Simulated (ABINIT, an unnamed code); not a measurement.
# Quasiparticle gap of Cs2GeF6 (Fm-3m) in ABINIT, part 2 of 3

Aim: the G0W0 gap of Cs2GeF6 (Fm-3m) on LDA, step by step.

ABINIT 10.8.3; LDA and many-body steps on it, plane waves. Known limits of the many-body steps: not at the basis limit; no spin-orbit coupling; coarse k mesh.

So far. Step 2 (Ground state): The gap is direct, at Γ.

The database entry behind the starting cell is an old determination (1927), so it need not match the best structure at ambient conditions.

**3. Bands along the symmetry lines**

Level of this step: DFT, LDA, plane waves, norm-conserving pseudopotentials (ABINIT).

The cheap functional maps the bands first; the places of the edges decide which points the dearer methods must see.

Input file run.abi:

```
acell 3*1.0 Angstrom
rprim 
  0.000000000000 4.495000000000 4.495000000000
  4.495000000000 0.000000000000 4.495000000000
  4.495000000000 4.495000000000 0.000000000000
ntypat 3
znucl 55 32 9
natom 9
typat 1 1 2 3 3 3 3 3 3
xred 
  0.250000000000 0.250000000000 0.250000000000
  0.750000000000 0.750000000000 0.750000000000
  0.000000000000 0.000000000000 0.000000000000
  0.800000000000 0.200000000000 0.200000000000
  0.200000000000 0.800000000000 0.200000000000
  0.200000000000 0.800000000000 0.800000000000
  0.800000000000 0.200000000000 0.800000000000
  0.200000000000 0.200000000000 0.800000000000
  0.800000000000 0.800000000000 0.200000000000
pp_dirpath "pseudos"
pseudos "Cs.upf, Ge.upf, F.upf"
ecut 56
iscf -2
irdden 1
kptopt 0
nkpt 20
kpt 
  0.00000000 0.00000000 0.00000000
  0.16666667 0.00000000 0.16666667
  0.33333333 0.00000000 0.33333333
  0.50000000 0.00000000 0.50000000
  0.54166667 0.08333333 0.54166667
  0.58333333 0.16666667 0.58333333
  0.62500000 0.25000000 0.62500000
  0.37500000 0.37500000 0.75000000
  0.25000000 0.25000000 0.50000000
  0.12500000 0.12500000 0.25000000
  0.00000000 0.00000000 0.00000000
  0.16666667 0.16666667 0.16666667
  0.33333333 0.33333333 0.33333333
  0.50000000 0.50000000 0.50000000
  0.50000000 0.41666667 0.58333333
  0.50000000 0.33333333 0.66666667
  0.50000000 0.25000000 0.75000000
  0.50000000 0.16666667 0.66666667
  0.50000000 0.08333333 0.58333333
  0.50000000 0.00000000 0.50000000
istwfk *1
nband 48
nbdbuf 2
tolwfr 1e-08
nstep 40
prtwf 0
prtvol 0
indata_prefix "in"
outdata_prefix "out"
tmpdata_prefix "tmp"
```

On the command line:

```console
$ OMP_NUM_THREADS=1 mpirun -n 8 abinit run.abi > log
```

Numbers of over 12 decimals in the logs are rounded to 6 here.

Log:

```text
.Version 10.8.3 of ABINIT. v10.8.2 released Aug 2026.

 Symmetries : space group Fm -3 m (#225); Bravais cF (face-center cubic)
[... echo of the input left out ...]
== DATASET  1 ==================================================================
-   mpi_nproc: 8, omp_nthreads: 1 (-1 if OMP is not activated)

--- !DatasetInfo
iteration_state: {dtset: 1, }
dimensions: {natom: 9, nkpt: 20, mband: 48, nsppol: 1, nspinor: 1, nspden: 1, mpw: 24628, }
cutoff_energies: {ecut:  56.0, pawecutdg:  -1.0, }
electrons: {nelect:   8.20000000E+01, charge:   0.00000000E+00, occopt:   1.00000000E+00, tsmear:   1.00000000E-02, }

 Real(R)+Recip(G) space primitive vectors, cartesian coordinates (Bohr,Bohr^-1):
 R(1)=  0.0000000  8.4943189  8.4943189  G(1)= -0.0588629  0.0588629  0.0588629
 R(2)=  8.4943189  0.0000000  8.4943189  G(2)=  0.0588629 -0.0588629  0.0588629
 R(3)=  8.4943189  8.4943189  0.0000000  G(3)=  0.0588629  0.0588629 -0.0588629
 Unit cell volume ucvol=  1.2257889E+03 bohr^3
 Angles (23,13,12)=  6.00000000E+01  6.00000000E+01  6.00000000E+01 degrees

 getcut: wavevector=  0.0000  0.0000  0.0000  ngfft=  90  90  90
         ecut(hartree)=     56.000   => boxcut(ratio)=   2.22430

 getcut : COMMENT -
  Note that boxcut > 2.2 ; recall that boxcut=Gcut(box)/Gcut(sphere) = 2
  is sufficient for exact treatment of convolution.
  Such a large boxcut is a waste : you could raise ecut
  e.g. ecut=   69.265165 Hartrees makes boxcut=2

--- Pseudopotential description ------------------------------------------------
- Cs Generated using ONCVPSP code by D. R. Hamann
- 55.00000   9.00000  201201                  znucl, zion, pspdat
12 -1012 3 -1 2328                            pspcod,pspxc,lmax,lloc,mmax
     nproj     2     2     2     2
  pspatm : epsatm=   21.68725381
         --- l  ekb(1:nproj) -->
             0    6.247599    0.778427
             1    6.343167    0.797067
             2    3.778962    0.917083
[...]
pspatm: atomic psp has been read  and splines computed

- Ge Generated using ONCVPSP code by D. R. Hamann
- 32.00000  22.00000  201201                  znucl, zion, pspdat
12 -1012 2 -1 1524                            pspcod,pspxc,lmax,lloc,mmax
     nproj     2     2     2     0
  pspatm : epsatm=   22.63792625
         --- l  ekb(1:nproj) -->
[...]
pspatm: atomic psp has been read  and splines computed

- F Generated using ONCVPSP code by D. R. Hamann
-  9.00000   7.00000  201202                  znucl, zion, pspdat
12 -1012 2 -1 824                             pspcod,pspxc,lmax,lloc,mmax
     nproj     2     2     1     0
  pspatm : epsatm=    4.94580260
         --- l  ekb(1:nproj) -->
[...]
2   -2.364936
 pspatm: atomic psp has been read  and splines computed

--------------------------------------------------------------------------------

[...]
-7.0542E-02 -7.0542E-02 -5.7111E-02 -5.7111E-02 -5.5026E-02  2.3564E-01
  2.7238E-01  2.7472E-01  2.8752E-01  3.0076E-01  3.5239E-01  3.5250E-01

--- !ResultsGS
iteration_state: {dtset: 1, }
comment   : Summary of ground state results
lattice_vectors:
- [  0.0000000,   8.4943189,   8.4943189, ]
- [  8.4943189,   0.0000000,   8.4943189, ]
- [  8.4943189,   8.4943189,   0.0000000, ]
lattice_lengths: [  12.01278,   12.01278,   12.01278, ]
lattice_angles: [ 60.000,  60.000,  60.000, ] # degrees, (23, 13, 12)
lattice_volume:   1.2257889E+03
convergence: {deltae:  0.000E+00, res2:  0.000E+00, residm:  9.992E-09, diffor:  0.000E+00, }
etotal    :  -4.74205597E+02
entropy   :   0.00000000E+00
fermie    :  -5.47636067E-02
cartesian_stress_tensor: null
pressure_GPa: null
xred      :
- [  2.5000E-01,   2.5000E-01,   2.5000E-01, Cs]
- [  7.5000E-01,   7.5000E-01,   7.5000E-01, Cs]
- [  0.0000E+00,   0.0000E+00,   0.0000E+00, Ge]
- [  8.0000E-01,   2.0000E-01,   2.0000E-01,  F]
- [  2.0000E-01,   8.0000E-01,   2.0000E-01,  F]
- [  2.0000E-01,   8.0000E-01,   8.0000E-01,  F]
- [  8.0000E-01,   2.0000E-01,   8.0000E-01,  F]
- [  2.0000E-01,   2.0000E-01,   8.0000E-01,  F]
- [  8.0000E-01,   8.0000E-01,   2.0000E-01,  F]
cartesian_forces: null
force_length_stats: {min: null, max: null, mean: null, }

 Integrated electronic density in atomic spheres:
 ------------------------------------------------
 Atom  Sphere_radius  Integrated_density
[...]
================================================================================

 ----iterations are completed or convergence reached----

 Mean square residual over all n,k,spin=   65.056E-10; max=  99.918E-10
 reduced coordinates (array xred) for    9 atoms
[...]
0.200000000000      0.200000000000      0.800000000000
       0.800000000000      0.800000000000      0.200000000000

 cartesian coordinates (angstrom) at end:
    1      2.247500     2.247500     2.247500
    2      6.742500     6.742500     6.742500
    3      0.000000     0.000000     0.000000
[...]
8      4.495000     4.495000     1.798000
    9      4.495000     4.495000     7.192000
 length scales=  1.889726125908  1.889726125908  1.889726125908 bohr
              =  1.000000000000  1.000000000000  1.000000000000 angstroms
 prteigrs : about to open file out_EIG
 Eigenvalues (hartree) for nkpt=  20  k points:
 kpt#   1, nband= 48, wtk=  1.00000, kpt=  0.0000  0.0000  0.0000 (reduced coord)
[...]
kpt#   2, nband= 48, wtk=  1.00000, kpt=  0.1667  0.0000  0.1667 (reduced coord)
[...]
kpt#   3, nband= 48, wtk=  1.00000, kpt=  0.3333  0.0000  0.3333 (reduced coord)
[...]
kpt#  19, nband= 48, wtk=  1.00000, kpt=  0.5000  0.0833  0.5833 (reduced coord)
[...]
kpt#  20, nband= 48, wtk=  1.00000, kpt=  0.5000  0.0000  0.5000 (reduced coord)
[...]
-0.08779   -0.08397   -0.08155   -0.08155   -0.07054   -0.07054   -0.05711   -0.05711
  -0.05503    0.23564    0.27238    0.27472    0.28752    0.30076    0.35239    0.35250

== END DATASET(S) ==============================================================
================================================================================

 -outvars: echo values of variables after computation  --------
            nband          48
             nkpt          20
          spgroup         225
 [... the other variables as echoed above ...]

 Calculation completed.
```

Numbers from this step:

```
gap                        : 6.312 eV
k of the valence top       : 0, 0, 0
k of the conduction bottom : 0, 0, 0
least direct gap           : 6.312 eV
```

The gap is 6.312 eV, as in the run before at this level.

The electronic bands at the labelled points (eV, zero at the top of the highest filled band):

```csv
point,band 38,band 39,band 40,band 41,band 42,band 43,band 44,band 45
Γ,-0.48,0.00,0.00,0.00,6.31,8.69,8.69,9.29
X,-0.43,-0.06,-0.06,-0.01,7.90,8.90,8.97,9.31
U,-0.45,-0.06,-0.06,-0.02,7.89,9.04,9.27,9.50
jump to K,-0.45,-0.06,-0.06,-0.02,7.89,9.04,9.27,9.50
Γ,-0.48,0.00,0.00,0.00,6.31,8.69,8.69,9.29
L,-0.44,-0.04,-0.03,-0.03,7.61,8.62,9.94,9.94
W,-0.52,-0.07,-0.03,-0.03,7.92,9.13,9.34,9.34
X,-0.43,-0.06,-0.06,-0.01,7.90,8.90,8.97,9.31
```

**4. Empty states on the mesh, 2×2×2 mesh, 325 bands**

The sums over transitions need many empty states on a uniform mesh; this step solves for them.

Input file run.abi:

```
acell 3*1.0 Angstrom
rprim 
  0.000000000000 4.495000000000 4.495000000000
  4.495000000000 0.000000000000 4.495000000000
  4.495000000000 4.495000000000 0.000000000000
ntypat 3
znucl 55 32 9
natom 9
typat 1 1 2 3 3 3 3 3 3
xred 
  0.250000000000 0.250000000000 0.250000000000
  0.750000000000 0.750000000000 0.750000000000
  0.000000000000 0.000000000000 0.000000000000
  0.800000000000 0.200000000000 0.200000000000
  0.200000000000 0.800000000000 0.200000000000
  0.200000000000 0.800000000000 0.800000000000
  0.800000000000 0.200000000000 0.800000000000
  0.200000000000 0.200000000000 0.800000000000
  0.800000000000 0.800000000000 0.200000000000
pp_dirpath "pseudos"
pseudos "Cs.upf, Ge.upf, F.upf"
ecut 56
ngkpt 2 2 2
nshiftk 1
shiftk 0 0 0
kptopt 1
chksymbreak 0
iscf -2
irdden 1
istwfk *1
nband 325
nbdbuf 28
tolwfr 1e-09
nstep 60
prtvol 0
indata_prefix "in"
outdata_prefix "out"
tmpdata_prefix "tmp"
```

On the command line:

```console
$ OMP_NUM_THREADS=2 mpirun -n 3 abinit run.abi > log
```

Log:

```text
.Version 10.8.3 of ABINIT. v10.8.2 released Aug 2026.

 Symmetries : space group Fm -3 m (#225); Bravais cF (face-center cubic)
[... echo of the input left out ...]
== DATASET  1 ==================================================================
-   mpi_nproc: 3, omp_nthreads: 2 (-1 if OMP is not activated)

--- !DatasetInfo
iteration_state: {dtset: 1, }
dimensions: {natom: 9, nkpt: 3, mband: 325, nsppol: 1, nspinor: 1, nspden: 1, mpw: 24628, }
cutoff_energies: {ecut:  56.0, pawecutdg:  -1.0, }
electrons: {nelect:   8.20000000E+01, charge:   0.00000000E+00, occopt:   1.00000000E+00, tsmear:   1.00000000E-02, }

 Real(R)+Recip(G) space primitive vectors, cartesian coordinates (Bohr,Bohr^-1):
 R(1)=  0.0000000  8.4943189  8.4943189  G(1)= -0.0588629  0.0588629  0.0588629
 R(2)=  8.4943189  0.0000000  8.4943189  G(2)=  0.0588629 -0.0588629  0.0588629
 R(3)=  8.4943189  8.4943189  0.0000000  G(3)=  0.0588629  0.0588629 -0.0588629
 Unit cell volume ucvol=  1.2257889E+03 bohr^3
 Angles (23,13,12)=  6.00000000E+01  6.00000000E+01  6.00000000E+01 degrees

 getcut: wavevector=  0.0000  0.0000  0.0000  ngfft=  90  90  90
         ecut(hartree)=     56.000   => boxcut(ratio)=   2.22430

 getcut : COMMENT -
  Note that boxcut > 2.2 ; recall that boxcut=Gcut(box)/Gcut(sphere) = 2
  is sufficient for exact treatment of convolution.
  Such a large boxcut is a waste : you could raise ecut
  e.g. ecut=   69.265165 Hartrees makes boxcut=2

--- Pseudopotential description ------------------------------------------------
- Cs Generated using ONCVPSP code by D. R. Hamann
- 55.00000   9.00000  201201                  znucl, zion, pspdat
12 -1012 3 -1 2328                            pspcod,pspxc,lmax,lloc,mmax
     nproj     2     2     2     2
  pspatm : epsatm=   21.68725381
         --- l  ekb(1:nproj) -->
             0    6.247599    0.778427
             1    6.343167    0.797067
             2    3.778962    0.917083
[...]
pspatm: atomic psp has been read  and splines computed

- Ge Generated using ONCVPSP code by D. R. Hamann
- 32.00000  22.00000  201201                  znucl, zion, pspdat
12 -1012 2 -1 1524                            pspcod,pspxc,lmax,lloc,mmax
     nproj     2     2     2     0
  pspatm : epsatm=   22.63792625
         --- l  ekb(1:nproj) -->
[...]
pspatm: atomic psp has been read  and splines computed

- F Generated using ONCVPSP code by D. R. Hamann
-  9.00000   7.00000  201202                  znucl, zion, pspdat
12 -1012 2 -1 824                             pspcod,pspxc,lmax,lloc,mmax
     nproj     2     2     1     0
  pspatm : epsatm=    4.94580260
         --- l  ekb(1:nproj) -->
[...]
2   -2.364936
 pspatm: atomic psp has been read  and splines computed

--------------------------------------------------------------------------------

[...]
3.59E-05  3.12E-06  3.11E-05  6.20E-05  9.23E-05
 -5.9305E+00 -4.0064E+00 -4.0064E+00 -4.0064E+00 -8.8262E-01 -8.8262E-01
 -8.5588E-01 -8.5588E-01 -8.5588E-01 -8.1665E-01 -7.7586E-01 -7.7586E-01
 -7.7586E-01 -7.3141E-01 -7.3141E-01 -6.7512E-01 -6.7400E-01 -2.8017E-01
[...]
2.5997E+00  2.5997E+00  2.5997E+00  2.6160E+00  2.6161E+00  2.6161E+00
  2.6285E+00  2.6286E+00  2.6286E+00  2.6310E+00  2.6311E+00  2.6698E+00
  2.6711E+00
 prteigrs : prtvol=0 or 1, do not print more k-points.

--- !ResultsGS
iteration_state: {dtset: 1, }
comment   : Summary of ground state results
lattice_vectors:
- [  0.0000000,   8.4943189,   8.4943189, ]
- [  8.4943189,   0.0000000,   8.4943189, ]
- [  8.4943189,   8.4943189,   0.0000000, ]
lattice_lengths: [  12.01278,   12.01278,   12.01278, ]
lattice_angles: [ 60.000,  60.000,  60.000, ] # degrees, (23, 13, 12)
lattice_volume:   1.2257889E+03
convergence: {deltae:  0.000E+00, res2:  0.000E+00, residm:  9.958E-10, diffor:  0.000E+00, }
etotal    :  -4.74205597E+02
entropy   :   0.00000000E+00
fermie    :  -5.47636067E-02
cartesian_stress_tensor: null
pressure_GPa: null
xred      :
- [  2.5000E-01,   2.5000E-01,   2.5000E-01, Cs]
- [  7.5000E-01,   7.5000E-01,   7.5000E-01, Cs]
- [  0.0000E+00,   0.0000E+00,   0.0000E+00, Ge]
- [  8.0000E-01,   2.0000E-01,   2.0000E-01,  F]
- [  2.0000E-01,   8.0000E-01,   2.0000E-01,  F]
- [  2.0000E-01,   8.0000E-01,   8.0000E-01,  F]
- [  8.0000E-01,   2.0000E-01,   8.0000E-01,  F]
- [  2.0000E-01,   2.0000E-01,   8.0000E-01,  F]
- [  8.0000E-01,   8.0000E-01,   2.0000E-01,  F]
cartesian_forces: null
force_length_stats: {min: null, max: null, mean: null, }

 Integrated electronic density in atomic spheres:
 ------------------------------------------------
 Atom  Sphere_radius  Integrated_density
[...]
================================================================================

 ----iterations are completed or convergence reached----

 Mean square residual over all n,k,spin=   49.041E-11; max=  99.584E-11
 reduced coordinates (array xred) for    9 atoms
[...]
0.200000000000      0.200000000000      0.800000000000
       0.800000000000      0.800000000000      0.200000000000

 cartesian coordinates (angstrom) at end:
    1      2.247500     2.247500     2.247500
    2      6.742500     6.742500     6.742500
    3      0.000000     0.000000     0.000000
[...]
8      4.495000     4.495000     1.798000
    9      4.495000     4.495000     7.192000
 length scales=  1.889726125908  1.889726125908  1.889726125908 bohr
              =  1.000000000000  1.000000000000  1.000000000000 angstroms
 prteigrs : about to open file out_EIG
 Eigenvalues (hartree) for nkpt=   3  k points:
 kpt#   1, nband=325, wtk=  0.12500, kpt=  0.0000  0.0000  0.0000 (reduced coord)
[...]
2.55269    2.58636    2.58637    2.58637    2.59586    2.59586    2.59586    2.59849
   2.59971    2.59972    2.59972    2.61604    2.61605    2.61606    2.62852    2.62855
   2.62860    2.63101    2.63106    2.66983    2.67110
 prteigrs : prtvol=0 or 1, do not print more k-points.

== END DATASET(S) ==============================================================
================================================================================

 -outvars: echo values of variables after computation  --------
            nband         325
             nkpt           3
          spgroup         225
 [... the other variables as echoed above ...]

 Calculation completed.
```

This step gave:

| Property | Result |
| --- | --- |
| gap | 6.312 eV |
| k of the valence top | 0, 0, 0 |
| k of the conduction bottom | 0, 0, 0 |
| least direct gap | 6.312 eV |
| k points computed | 3 |
| lowest point of the top converged band, above the valence top | 69.5931 eV |

On this mesh the gap is 6.312 eV.

**5. Screening, 2×2×2 mesh, 297 bands, screening to 217.7 eV**

The RPA dielectric matrix is built and inverted for each q.

This step: RPA screening on LDA, plane waves, norm-conserving pseudopotentials.

Edit run.abi of step 4 so:

```diff
@@ -27,10 +27,11 @@
 chksymbreak 0
-iscf -2
-irdden 1
 istwfk *1
-nband 325
-nbdbuf 28
-tolwfr 1e-09
-nstep 60
-prtvol 0
+occopt 1
+irdwfk 1
+optdriver 3
+nband 297
+ecuteps 8
+inclvkb 2
+awtr 1
+symchi 1
 indata_prefix "in"
```

On the command line:

```console
$ OMP_NUM_THREADS=1 mpirun -n 8 abinit run.abi > log
```

Log:

```text
.Version 10.8.3 of ABINIT. v10.8.2 released Aug 2026.

 Symmetries : space group Fm -3 m (#225); Bravais cF (face-center cubic)
[... echo of the input left out ...]
== DATASET  1 ==================================================================
-   mpi_nproc: 8, omp_nthreads: 1 (-1 if OMP is not activated)

--- !DatasetInfo
iteration_state: {dtset: 1, }
dimensions: {natom: 9, nkpt: 3, mband: 297, nsppol: 1, nspinor: 1, nspden: 1, mpw: 24628, }
cutoff_energies: {ecut:  56.0, pawecutdg:  -1.0, }
electrons: {nelect:   8.20000000E+01, charge:   0.00000000E+00, occopt:   1.00000000E+00, tsmear:   1.00000000E-02, }

 SCREENING: Calculation of the susceptibility and dielectric matrices

 Based on a program developped by R.W. Godby, V. Olevano, G. Onida, and L. Reining.
 Incorporated in ABINIT by V. Olevano, G.-M. Rignanese, and M. Torrent.
.Using double precision arithmetic ; gwpc =  8

[... cell and pseudopotentials left out ...]
--------------------------------------------------------------------------------

 ==== K-mesh for the wavefunctions ====
 Number of points in the irreducible wedge :     3
[... list of points left out ...]
 Together with 48 symmetry operations and time-reversal symmetry
 yields     8 points in the full Brillouin Zone.

 ==== Q-mesh for the screening function ====
 Number of points in the irreducible wedge :     3
[... list of points left out ...]
 Together with 48 symmetry operations and time-reversal symmetry
 yields     8 points in the full Brillouin Zone.

 setmesh: FFT mesh size selected  =    60x   60x   60
          total number of points  =       216000

 vcoul_init : cutoff-mode = AUXILIARY_FUNCTION
 q-points for optical limit:   1
     1)      0.000010    0.000020    0.000030

- screening: taking advantage of time-reversal symmetry
- Maximum band index for partially occupied states nbvw = 41
- Remaining bands to be divided among processors   nbcw = 256
- Number of bands treated by each node ~32

 Number of electrons calculated from density =   82.0000; Expected =   82.0000
 average of density, n =  0.066896
 r_s =    1.5282
 omega_plasma =   24.9491 [eV]

 calculating chi0 at frequencies [eV] :
  1    0.000000E+00    0.000000E+00
  2    0.000000E+00    2.494909E+01

--------------------------------------------------------------------------------
  q-point number  1        q = ( 0.000000, 0.000000, 0.000000) [r.l.u.]
--------------------------------------------------------------------------------
[... chi0 elements left out ...]
 For q-point:  0.000010 0.000020 0.000030
  dielectric constant =   2.0274
  dielectric constant without local fields =   2.3322

  Average fulfillment of the sum rule on Im[epsilon] for q-point    1 :     52.97  [%]
[... wings left out ...]
  q-point number  2        q = ( 0.500000, 0.000000, 0.000000) [r.l.u.]
--------------------------------------------------------------------------------
[... chi0 elements left out ...]
  Average fulfillment of the sum rule on Im[epsilon] for q-point    2 :     56.64  [%]

 [... 1 further q-points ...]
```

This step gave:

| Item | Value |
| --- | --- |
| ε∞ with local fields, on this mesh, along the program's q direction | 2.027 |
| the same without local fields | 2.332 |
| plasma frequency | 24.95 eV |
| plane waves in the screening matrix | 1363 |

Local fields lower ε∞ by 13 %. On a Γ-centred mesh this coarse the value itself is usually too large, while a short band sum pulls it down.

(Part 2 of 3 ends here.)

[Paths, hosts, dates, memory and timing lines, banners, echoed tables and standing remarks are left out of the program output.]

[Logs are printed without paths, hosts, clocks, repeated set-up lines and the standing remarks that a program may print on its own settings, such as how far it seeks lower states.]

[Runs of the session that timed out or met a known fault of the program may be left out.]

[Hosts, paths, dates, database ids (printed as entryN), source tags and the programs' standing remarks are cut or masked in the printed files.]

[G0W0 gaps are taken among the corrected bands and points alone; a level outside them can change the order at an edge.]

[Where the unnamed code stands beside ABINIT at settings called matched, ABINIT's density can come from a denser mesh and the files from another edition; pairs whose starting gaps differed by over 0.03 eV were left out, so agreement reads better than it is.]
